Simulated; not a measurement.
# P (layers cut from the bulk crystal): G0W0 under other settings

Aim: change settings of a G0W0 run on P (layers cut from the bulk crystal) and see what moves.

Calculated with an electronic-structure code; G0W0 on PBE, plane waves, PAW.

In doubt: GW ran without a cut-off Coulomb interaction for the vacuum (step 4), so the values of those runs are not to be relied on.

### 1. Starting point

The cell holds 4 atoms: 4 P. Its edges and angles: a = 4.440 Å, b = 3.297 Å, c = 27.400 Å, α = 90.0°, β = 90.0°, γ = 90.0°. It derives from P. Vacuum lies along c.

The structure was relaxed with PBE-D3(BJ). The runs that relaxed it are not among those shown. The default PAW set here is soft_1. Its files were made with PBE. The Coulomb interaction is cut off across the vacuum.

### 2. The base run: 4×4×1 mesh, 302 empty bands, screening to 48 eV

Now the one-shot GW correction: screening in the RPA, then the self-energy of the levels asked for.

Contents of input.yaml:

```yaml
crystal:
  lattice:
    - [4.4396593299, 0.0, 0.0]
    - [0.0, 3.2973472277, 0.0]
    - [0.0, 0.0, 27.4]
  atoms:
    - { symbol: P, position: [0.4175149717, 0.3983795, 0.4612761587] }
    - { symbol: P, position: [0.0824850283, 0.8983795, 0.4612761587] }
    - { symbol: P, position: [0.9175149717, 0.8983795, 0.5387238413] }
    - { symbol: P, position: [0.5824850283, 0.3983795, 0.5387238413] }
  periodic: [true, true, false]
kpoints:
  mp_grid: { grid: [4, 4, 1] }
hamiltonian:
  xc: pbe
  pseudopotentials: { kind: paw, paw: { folder: "./paw" } }
scf:
  occupations: { method: fixed }
gw:
  n_empty_bands: 302
  ecut_chi: 48.0
  qp_bands: [v2, c2]
  qp_kpoints: band_edges
  screening: { model: contour_deformation }
```

On the command line:

```
dft run input.yaml --threads 3 --pin off --max-ram 92160MiB --backend cuda --events-out ev --progress --plain --runs-dir out --devices 1 --max-vram 13GiB
```

Numbers of over 12 decimals in the logs are rounded to 6 here.

Output:

```text
GPUs: using 1 of 1 available (devices: 1).
Engine: dft, x86_64-unknown-linux-gnu
Pseudopotentials: kind: paw
Pseudopotential: P, paw, valence charge 5, recommended cutoff 420 eV (normal), <dir>
Functional definition: PBE
  parameter kappa = 0.804
  parameter beta = 0.066725
  exchange = pbe_x(kappa = kappa, mu = beta*pi^2/3)
  correlation = pbe_c(beta = beta)
device memory: the entry about to start is reckoned to put 1.1 GiB on a device that reports 59.7 GiB free (of which the cap on the GPU budget leaves the run 13.0 GiB)
GPU FFT provider: cuFFT
GPU libraries: cuBLAS 13.8.2, cuFFT 12.4.0, cuSOLVER 12.3.4
Crystal: 4 atoms, lattice volume = 401.111 Å³
Basis set: ecut = 420 eV, 7891 PW (Γ)
Bands: 14, of which v1, the nominal top of the filled ones, is band 10 counted from 1 (9 counted from 0)
Symmetry: 8 space group operations
Space group: Pmna (ITA 53), of the structure as read, at distance tolerance 7.4e-5 Å
k-points: 9 of 16
Non-local potential: P, projectors of the file, l = 0: 2, l = 1: 2, l = 2: 1
PAW form: soft (Blöchl's): semilocal exchange-correlation on the pseudo side does not see the compensation charge
PAW one-centre angular grid: P, 110 points (default); XC on 64 Gauss nodes
Initial density: superposition of atomic densities (neutral atoms: chi_scale 0, normalization atom)
Initial wavefunctions: pseudopotential atomic-orbital guess
GPU buffer pool allocated for 138240 grid points (all kernels)
GPU transforms: local potential and band sums: pruned to the plane-wave sphere, on 30×24×192
Functional: x = pbe(κ = 0.804, μ = 0.219515), c = pbe(β = 0.066725)
SCF iter   1: F=—  HF=-3022.764825 eV  |F-HF|=—  |Δ(HF+E_count)|=         —  Δρ=1.76e-2  dr2=9.13e-1  ethr=3.10e-3  ⟨swp⟩=8.1  Hψ=1002  notcnv=0  defer=18
preconditioner: auto → Resta (q_TF=auto, 1.655 Å⁻¹)  ε∞=1.9  [insulator: Δε(μ)=0.891 eV  Ē_g=8.915 eV  n_scr=28 (ndim 8)  ℏωp=8.3 eV  f_vac=0.742  ε∞_Penn≈1.9  vacuum switching on, ρ_ref=5.8e-3 e/Å³]
SCF iter   2: F=—  HF=-3022.587279 eV  |F-HF|=—  |Δ(HF+E_count)|=   1.78e-1  Δρ=9.07e-3  dr2=2.32e-1  ethr=3.10e-3  ⟨swp⟩=1.3  Hψ=210  notcnv=0  defer=18
SCF iter   3: F=—  HF=-3022.549869 eV  |F-HF|=—  |Δ(HF+E_count)|=   3.74e-2  Δρ=8.52e-4  dr2=3.41e-3  ethr=1.16e-3  ⟨swp⟩=3.4  Hψ=278  notcnv=0  defer=17
SCF iter   4: F=—  HF=-3022.548751 eV  |F-HF|=—  |Δ(HF+E_count)|=   1.12e-3  Δρ=2.92e-4  dr2=6.38e-4  ethr=1.71e-5  ⟨swp⟩=4.3  Hψ=350  notcnv=0  defer=18
SCF iter   5: F=—  HF=-3022.548530 eV  |F-HF|=—  |Δ(HF+E_count)|=   2.21e-4  Δρ=8.99e-5  dr2=7.16e-5  ethr=3.19e-6  ⟨swp⟩=2.8  Hψ=258  notcnv=0  defer=18
SCF iter   6: F=—  HF=-3022.548506 eV  |F-HF|=—  |Δ(HF+E_count)|=   2.48e-5  Δρ=3.87e-5  dr2=1.12e-5  ethr=3.58e-7  ⟨swp⟩=3.3  Hψ=292  notcnv=0  defer=18
[...]
Fermi energy:    -4.906004 eV
--- Per-component energies (eV) ---
  E_band       = -222.273170
  E_kinetic    = 273.574124
  E_local      = -13751.270618  (includes V_loc(G=0)·N_el)
  E_nonlocal   = 130.250818
  E_hartree    = 6699.134176
  E_xc         = -290.340748
  E_vxc        = -242.314349  (∫ρ·V_xc dr)
  E_paw        = -2232.622067  (= ΣΔE_a)
  E_vpaw       = -30.781339  (= ΣTr[D̂ρ^β])
  E_aug_tail   = -0.000001  (compensation charges beyond the density's cutoff)
  E_ewald      = 6148.725814
  E_smearing   = -0.000000  (= −TS)
  E_closure    = 0.000000  (closes the sum)
  Σ components = -3022.548502   (vs F -3022.548502, Δ=0.00e0)
--- Band table (eV; the first three rows and the last of 9) ---
  k-point 0: bands = [... 6 lower, -8.3873, -6.7776, -6.6891, -4.9060, -4.1729, -3.3662, -2.2184, -1.4686]
  k-point 1: bands = [... 6 lower, -8.9596, -7.8753, -6.5986, -5.3799, -3.6625, -3.4701, -1.6520, -1.2998]
  k-point 2: bands = [... 6 lower, -7.6406, -7.6406, -6.9369, -6.9369, -3.6234, -3.6234, -2.9687, -2.9687]
  k-point 8: bands = [... 6 lower, -9.7673, -9.7673, -6.2096, -6.2096, -2.5098, -2.5098, -0.6634, -0.6634]
--- G₀W₀: contour deformation, 7 samples at zero and on the imaginary axis and 1 off it, 16 q-points, 302 empty bands' worth ---
  eigenvalues of the whole cell's RPA ε∞ on this k-mesh (on a slab, of 1 + 4πα/V) = 1.1595, 3.5369, 8.3895; static W/v taken at q = 0 is 0.417865
  gw.qp_kpoints: band_edges: 5 of 9 stored k-points solved, in 1 pass; an edge of the gap read off the rows below is read off those points alone
    valence top: of the k-points left out ik 3 came nearest to being solved in a further pass, in band 10 (counted from 1, as in the quasiparticle table): it holds the edge there only if its correction is more favourable than any solved in that band by at least 0.577 eV; those differ by 0.112 eV
    conduction bottom: of the k-points left out ik 3 came nearest to being solved in a further pass, in band 11 (counted from 1, as in the quasiparticle table): it holds the edge there only if its correction is more favourable than any solved in that band by at least 1.012 eV; those differ by 0.158 eV
    ik  band        ε_KS         Σx   Σc(E_QP)       V_xc       Z   E_QP_lin       E_QP  E_QP is
     0     9     -6.6891   -17.1773     2.0799   -15.0258  0.6594    -6.7614    -6.7608  root
     0    10     -4.9060   -15.2292     1.3673   -13.7549  0.6645    -5.0144    -5.0131  root
     0    11     -4.1729    -7.6208    -3.2452   -11.2801  0.6773    -3.7260    -3.7588  root
     0    12     -3.3662    -7.6794    -4.1384   -12.3457  0.6701    -2.7681    -2.8383  root
     1     9     -6.5986   -15.3145     2.1516   -12.9237  0.6477    -6.8464    -6.8377  root
     1    10     -5.3799   -15.6753     1.5876   -13.9780  0.6593    -5.4910    -5.4896  root
     1    11     -3.6625    -8.0954    -3.7176   -12.2981  0.6723    -3.1247    -3.1775  root
     1    12     -3.4701    -7.5726    -3.5495   -11.5746  0.6731    -2.9752    -3.0176  root
[...]
8     9     -6.2096   -15.5199     2.0645   -13.2432  0.6486    -6.4285    -6.4218  root
     8    10     -6.2096   -15.5199     2.0645   -13.2432  0.6486    -6.4285    -6.4218  root
     8    11     -2.5098    -7.4032    -3.9523   -11.8504  0.6679    -1.9578    -2.0149  root
     8    12     -2.5098    -7.4032    -3.9523   -11.8504  0.6679    -1.9578    -2.0149  root
[key lines of the parts left out:]
SCF converged after 8 iterations
Free energy (F): -3022.548502 eV
```

Wall time 24 s (1 × NVIDIA H100 80GB HBM3 (shared by 6 runs) with 3 threads of AMD EPYC 7R13 (Zen 3), shared host); peak memory 1.6 GiB.

This step gave:

- bands summed: 312
- plane waves in the screening matrix: 309
- q-points in the mesh: 16
- G0W0 gap on the mesh: 1.254 eV
- k of the valence top: 0, 0, 0
- k of the conduction bottom: 0, 0, 0
- starting gap on the mesh: 0.7331 eV
- Z at the valence top: 0.6645
- Z at the conduction bottom: 0.6773
- least direct G0W0 gap on the computed points: 1.254 eV

The gap on the mesh goes from 0.73 eV to 1.25 eV, a correction of +0.52 eV. Between the two edge states, bare exchange in place of the xc potential would open the gap by 5.13 eV, and correlation takes back 4.61 eV.

### 3. Variant: taller cell

The cell differs from the one that the last finished run ended in (c 27.400 → 39.400 Å).

input.yaml, the sections that differ from step 2:

```yaml
crystal:
  lattice:
    - [4.4396593299, 0.0, 0.0]
    - [0.0, 3.2973472277, 0.0]
    - [0.0, 0.0, 39.4]
  atoms:
    - { symbol: P, position: [0.4175149717, 0.3983795, 0.4730702221] }
    - { symbol: P, position: [0.0824850283, 0.8983795, 0.4730702221] }
    - { symbol: P, position: [0.9175149717, 0.8983795, 0.5269297779] }
    - { symbol: P, position: [0.5824850283, 0.3983795, 0.5269297779] }
  periodic: [true, true, false]
gw:
  n_empty_bands: 435
  ecut_chi: 48.0
  qp_bands: [v2, c2]
  qp_kpoints: band_edges
  screening: { model: contour_deformation }
# kpoints, hamiltonian, scf: as in step 2
```

Output:

```text
GPUs: using 1 of 1 available (devices: 1).
[...]
GPU FFT provider: cuFFT
GPU libraries: cuBLAS 13.8.2, cuFFT 12.4.0, cuSOLVER 12.3.4
Crystal: 4 atoms, lattice volume = 576.780 Å³
Basis set: ecut = 420 eV, 11383 PW (Γ)
Bands: 14, of which v1, the nominal top of the filled ones, is band 10 counted from 1 (9 counted from 0)
[... 1 set-up line as in the run before ...]
[...]
k-points: 9 of 16
[...]
GPU buffer pool allocated for 194400 grid points (all kernels)
[...]
SCF iter   1: F=—  HF=-3022.764425 eV  |F-HF|=—  |Δ(HF+E_count)|=         —  Δρ=1.46e-2  dr2=9.13e-1  ethr=3.10e-3  ⟨swp⟩=7.9  Hψ=998  notcnv=0  defer=17
[...]
SCF iter   7: F=-3022.548513 eV  HF=-3022.548513 eV  |F-HF|=1.37e-8  |Δ(HF+E_count)|=   3.19e-7  Δρ=2.83e-6  dr2=4.29e-8  ethr=5.00e-10  ⟨swp⟩=14.9  Hψ=1007  notcnv=0
SCF 1 converged in 7 iterations: F = -3022.548513 eV  dr2 = 4.29e-8
[...]
NSCF: frozen V_eff on 9 k-points, pencils in batches of 32, up to order 56
[...]
NSCF: frozen V_eff on 9 k-points
G₀W₀ screening: q 1/9
[... further progress lines ...]
SCF converged after 7 iterations
Free energy (F): -3022.548513 eV
[...]
Internal energy: -3022.548513 eV  (E = F + TS)
E sigma→0 (E₀):  -3022.548513 eV
Fermi energy:    -4.906068 eV
[...]
--- Band table (eV; the first three rows and the last of 9) ---
  k-point 0: bands = [... 6 lower, -8.3872, -6.7777, -6.6890, -4.9061, -4.1729, -3.3662, -2.2183, -1.4686]
  k-point 1: bands = [... 6 lower, -8.9596, -7.8753, -6.5986, -5.3800, -3.6626, -3.4701, -1.6520, -1.2998]
  k-point 2: bands = [... 6 lower, -7.6406, -7.6406, -6.9370, -6.9370, -3.6234, -3.6234, -2.9688, -2.9688]
  k-point 8: bands = [... 6 lower, -9.7673, -9.7673, -6.2096, -6.2096, -2.5098, -2.5098, -0.6635, -0.6635]
[...]
bands read: the sum over 445 bands ends inside a degenerate multiplet in 5 slots, whose members it reads at an even weight; the widest, k=2: bands 445 to 446 (counted from 1) at 1/2 each
[...]
0     9     -6.6890   -17.1773     2.0771   -15.0257  0.6594    -6.7642    -6.7635  root
     0    10     -4.9061   -15.2293     1.3646   -13.7549  0.6644    -5.0173    -5.0158  root
     0    11     -4.1729    -7.6207    -3.2481   -11.2800  0.6773    -3.7294    -3.7617  root
     0    12     -3.3662    -7.6793    -4.1406   -12.3457  0.6700    -2.7711    -2.8404  root
     1     9     -6.5986   -15.3145     2.1495   -12.9237  0.6476    -6.8488    -6.8400  root
     1    10     -5.3800   -15.6754     1.5848   -13.9781  0.6593    -5.4940    -5.4925  root
     1    11     -3.6626    -8.0954    -3.7197   -12.2981  0.6722    -3.1276    -3.1796  root
     1    12     -3.4701    -7.5726    -3.5524   -11.5745  0.6730    -2.9789    -3.0206  root
[...]
8     9     -6.2096   -15.5199     2.0619   -13.2432  0.6486    -6.4314    -6.4245  root
     8    10     -6.2096   -15.5199     2.0619   -13.2432  0.6486    -6.4314    -6.4245  root
     8    11     -2.5098    -7.4032    -3.9554   -11.8504  0.6677    -1.9619    -2.0179  root
     8    12     -2.5098    -7.4032    -3.9554   -11.8504  0.6677    -1.9619    -2.0179  root
```

Run time: 33 s. Hardware: 1 × NVIDIA H100 80GB HBM3 (shared by 6 runs) with 3 threads; peak memory 2.3 GiB; 36 s of CPU time.

The G0W0 gap on the mesh is 1.254 eV.

Against the base:

```
        setting  base  variant
    empty bands   302      435
cell height (Å)  27.4     39.4
```

```
                                    quantity  variant   base
                    starting gap on the mesh    0.733  0.733
                        G0W0 gap on the mesh    1.254  1.254
least direct G0W0 gap on the computed points    1.254  1.254
                        Z at the valence top    0.664  0.665
                  Z at the conduction bottom    0.677  0.677
```

### 4. Variant: repeated sheets, Coulomb interaction not cut

The cell differs from the one that the last finished run ended in (c 39.400 → 18.100 Å).

input.yaml, the sections that differ from step 3:

```yaml
crystal:
  lattice:
    - [4.4396593299, 0.0, 0.0]
    - [0.0, 3.2973472277, 0.0]
    - [0.0, 0.0, 18.1]
  atoms:
    - { symbol: P, position: [0.4175149717, 0.3983795, 0.4413793784] }
    - { symbol: P, position: [0.0824850283, 0.8983795, 0.4413793784] }
    - { symbol: P, position: [0.9175149717, 0.8983795, 0.5586206216] }
    - { symbol: P, position: [0.5824850283, 0.3983795, 0.5586206216] }
  periodic: [true, true, true]
gw:
  n_empty_bands: 200
  ecut_chi: 48.0
  qp_bands: [v2, c2]
  qp_kpoints: band_edges
  screening: { model: contour_deformation }
# kpoints, hamiltonian, scf: as in step 3
```

Output:

```text
GPUs: using 1 of 1 available (devices: 1).
[...]
GPU FFT provider: cuFFT
GPU libraries: cuBLAS 13.8.2, cuFFT 12.4.0, cuSOLVER 12.3.4
Crystal: 4 atoms, lattice volume = 264.968 Å³
Basis set: ecut = 420 eV, 5213 PW (Γ)
Bands: 14, of which v1, the nominal top of the filled ones, is band 10 counted from 1 (9 counted from 0)
[... 1 set-up line as in the run before ...]
[...]
k-points: 9 of 16
[...]
GPU buffer pool allocated for 90000 grid points (all kernels)
[...]
SCF iter   1: F=—  HF=-3022.765450 eV  |F-HF|=—  |Δ(HF+E_count)|=         —  Δρ=2.16e-2  dr2=9.18e-1  ethr=3.10e-3  ⟨swp⟩=6.6  Hψ=876  notcnv=0  defer=16
[...]
SCF iter   7: F=-3022.548343 eV  HF=-3022.548343 eV  |F-HF|=1.24e-8  |Δ(HF+E_count)|=   2.35e-7  Δρ=3.31e-6  dr2=4.04e-8  ethr=5.00e-10  ⟨swp⟩=7.6  Hψ=828  notcnv=0
SCF 1 converged in 7 iterations: F = -3022.548343 eV  dr2 = 4.04e-8
[...]
G₀W₀ screening: q 1/9
[... further progress lines ...]
SCF converged after 7 iterations
Free energy (F): -3022.548343 eV
[...]
Internal energy: -3022.548343 eV  (E = F + TS)
E sigma→0 (E₀):  -3022.548343 eV
Fermi energy:    -1.454883 eV
[...]
--- Band table (eV; the first three rows and the last of 9) ---
  k-point 0: bands = [... 6 lower, -4.9360, -3.3265, -3.2378, -1.4549, -0.7217, 0.0850, 1.2329, 1.9826]
  k-point 1: bands = [... 6 lower, -5.5084, -4.4241, -3.1474, -1.9288, -0.2113, -0.0189, 1.7992, 2.1514]
  k-point 2: bands = [... 6 lower, -4.1894, -4.1894, -3.4858, -3.4858, -0.1722, -0.1722, 0.4824, 0.4824]
  k-point 8: bands = [... 6 lower, -6.3161, -6.3161, -2.7584, -2.7584, 0.9414, 0.9414, 2.7878, 2.7878]
[...]
0     9     -3.2378   -17.1974     2.1506   -15.0258  0.6676    -3.2589    -3.2588  root
     0    10     -1.4549   -15.2771     1.4494   -13.7550  0.6727    -1.5282    -1.5276  root
     0    11     -0.7217    -7.5674    -3.2911   -11.2805  0.6856    -0.2697    -0.2996  root
     0    12      0.0850    -7.6766    -4.1433   -12.3456  0.6787     0.6709     0.6107  root
     1     9     -3.1474   -15.3562     2.2252   -12.9237  0.6557    -3.3601    -3.3547  root
     1    10     -1.9288   -15.7285     1.6720   -13.9781  0.6674    -2.0078    -2.0072  root
     1    11     -0.2113    -8.0908    -3.7264   -12.2981  0.6810     0.3141     0.2695  root
     1    12     -0.0189    -7.5194    -3.5943   -11.5750  0.6813     0.4815     0.4424  root
[...]
8     9     -2.7584   -15.5722     2.1445   -13.2432  0.6565    -2.9473    -2.9429  root
     8    10     -2.7584   -15.5722     2.1445   -13.2432  0.6565    -2.9473    -2.9429  root
     8    11      0.9414    -7.3629    -3.9854   -11.8505  0.6763     1.4958     1.4435  root
     8    12      0.9414    -7.3629    -3.9854   -11.8505  0.6763     1.4958     1.4435  root
```

It took 16 s on 1 × NVIDIA H100 80GB HBM3 (shared by 6 runs) with 3 threads; peak memory 1.3 GiB; 14 s of CPU time.

Against the base:

```
        setting               base  variant
    empty bands                302      200
cell height (Å)               27.4     18.1
Coulomb cut-off  across the vacuum     none
```

```
                                    quantity  variant   base
                    starting gap on the mesh    0.733  0.733
                        G0W0 gap on the mesh    1.228  1.254
least direct G0W0 gap on the computed points    1.228  1.254
                        Z at the valence top    0.673  0.665
                  Z at the conduction bottom    0.686  0.677
```

### 5. Results

| Item | Value |
| --- | --- |
| base | 1.25 eV, 24 s |
| taller cell | 1.25 eV, 33 s |
| repeated sheets, Coulomb interaction not cut | 1.23 eV, 16 s |

**Reading.** Taller cell: the gap moves by +0.00 eV. The variant differs from the base in empty bands and cell height together, so the change can't be laid to one of them. Repeated sheets, Coulomb interaction not cut: the gap moves by −0.03 eV; such settings are too crude to quote. The variant differs from the base in empty bands, cell height and Coulomb cut-off together, so the change can't be laid to one of them. All runs here use a coarse mesh and modest cutoffs; they test settings and are not final values. The mesh in the plane is coarse for a sheet; gap and any exciton binding can still move on denser ones.

[Paths, hosts, dates, memory and timing lines, banners, echoed tables and standing remarks are left out of the program output.]

[Logs are printed without paths, hosts, clocks, repeated set-up lines and the standing remarks that a program may print on its own settings, such as how far it seeks lower states.]

[Runs of the session that timed out or met a known fault of the program may be left out.]

[Cells called generated may have been cut or substituted from an entry of the Crystallography Open Database or the Materials Project.]

[Hosts, paths, dates, database ids (printed as entryN), source tags and the programs' standing remarks are cut or masked in the printed files.]
